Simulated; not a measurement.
# Fitting and testing ρ(T) of MoP (P-6m2)

Can the computed ρ(T) of MoP (P-6m2) be held by the Bloch–Grüneisen form, and does the fit predict a row it has not seen?

The resistivities were computed with an electronic-structure code (DFT PBE, scalar-relativistic, plane waves, PAW; PAW set soft_1) from the linearised Boltzmann equation with harmonic phonons, on q 6×6×6, k 18×18×18, scattering 36×36×32; the fit below is done by hand on them.

## 1. What is given

Symmetry: P-6m2, No. 187, hexagonal system. The conventional cell has a = 3.241 Å, b = 3.241 Å, c = 3.194 Å, α = 90.00°, β = 90.00°, γ = 120.00°. Mo on site a has 6 P at 2.46 Å as nearest neighbours. P on site d is surrounded by 6 Mo at 2.46 Å.

This is the relaxed cell of the run, from steps not shown here.

The mean resistivity of the three axes from 50 to 800 K, with one row held back; the colder rows stay outside the fit and test it at the end:

| T (K) | ρ (μΩ cm) |
| --- | --- |
| 50 | 0.1509 |
| 80 | 0.85 |
| 100 | 1.594 |
| 150 | 3.923 |
| 200 | 6.445 |
| 273 | ? |
| 300 | 11.37 |
| 400 | 16.08 |
| 500 | 20.67 |
| 600 | 25.18 |
| 800 | 34.10 |

## 2. The fit

Bloch and Grüneisen's form is ρ(T) = A (T/Θ)⁵ J₅(Θ/T), with J₅(z) the integral of x⁵/((eˣ − 1)(1 − e⁻ˣ)) from 0 to z. It goes as T⁵ far below Θ and as A T/(4Θ) far above. For a trial Θ the best A is the geometric mean of ρ/[(T/Θ)⁵ J₅] over the rows, and the scatter of that ratio measures the fit:

| Θ (K) | A (μΩ cm) | scatter (%) |
| --- | --- | --- |
| 268 | 32.43 | 43.7 |
| 358 | 50.99 | 22.2 |
| 404 | 62.95 | 11.1 |
| 448 | 76.26 | 2.3 |
| 492 | 91.62 | 10.5 |
| 560 | 120.0 | 25.9 |
| 672 | 181.3 | 49.4 |

The scatter is least at Θ = 448 K, with A = 76.26 μΩ cm (2.3 % r.m.s.).

| T (K) | computed | fit |
| --- | --- | --- |
| 50 | 0.1509 | 0.1456 |
| 80 | 0.85 | 0.8707 |
| 100 | 1.594 | 1.657 |
| 150 | 3.923 | 4.041 |
| 200 | 6.445 | 6.523 |
| 300 | 11.37 | 11.31 |
| 400 | 16.08 | 15.89 |
| 500 | 20.67 | 20.36 |
| 600 | 25.18 | 24.76 |
| 800 | 34.10 | 33.46 |

## 3. Prediction and check

At T = 273 K, Θ/T = 1.641, J₅ = 1.567 and (T/Θ)⁵ = 0.08403, so the fit gives 10.04 μΩ cm. The computed value is 10.06 μΩ cm: the fit is off by -0.22 %. Outside its range, at 20 K, it gives 0.00168 against 7.7e-4 μΩ cm computed, 2.20 times that; at that temperature the run's own test moves by 8 % between meshes in the component that moves most. Among the rows used, the largest miss is +4.0 %, at 100 K.

## 4. What the two numbers mean

Θ = 448 K is 1.39 times ħω_log/k_B (323 K) and 0.72 of the highest phonon frequency (621 K). The high-temperature slope of the fit, A/(4Θ), is 0.0426 μΩ cm/K. The same slope from the run's transport coupling and plasma energy, 2π k_B λ_tr/(ħ ε₀ ω_p²) with λ_tr = 0.309, 0.309, 0.332 (xx, yy, zz) and ħω_p = 5.09, 5.09, 5.93 (xx, yy, zz) eV, is 0.0447 μΩ cm/K in the mean of the axes, +5.1 % from it. For comparison, the computed rows rise by 0.0446 μΩ cm/K between the two hottest.

## 5. What came out

| Property | Result |
| --- | --- |
| Θ | 448 K |
| A | 76.26 μΩ cm |
| scatter of the fit | 2.3 % |
| held-back row at 273 K, fit against computed | 10.04 against 10.06 μΩ cm |

Two numbers, Θ = 448 K and A = 76.3 μΩ cm, hold the computed ρ(T) from 50 to 800 K within 2.34 % r.m.s. and predict the held-back row within 0.22 %. At 20 K, outside the rows fitted, it gives 2.20 times the computed value. The mean hides an anisotropy: at 300 K the components are 12.5, 12.5, 9.15 (xx, yy, zz) μΩ cm. The fit describes the calculation: impurities, thermal expansion, changes of phase and anharmonicity are in neither.

Run time: 3.7 min on 1 × NVIDIA GB200 (shared by up to 2 runs) with 16 threads of Arm Neoverse V2, shared host (DFPT phonons and electron-phonon coupling, PBE, MoP, 2 atoms, k-mesh 18×18×18, cutoff 420 eV, q-mesh 6×6×6, dense mesh 36×36×32).

[Hosts, paths, dates, database ids (printed as entryN), source tags and the programs' standing remarks are cut or masked in the printed files.]
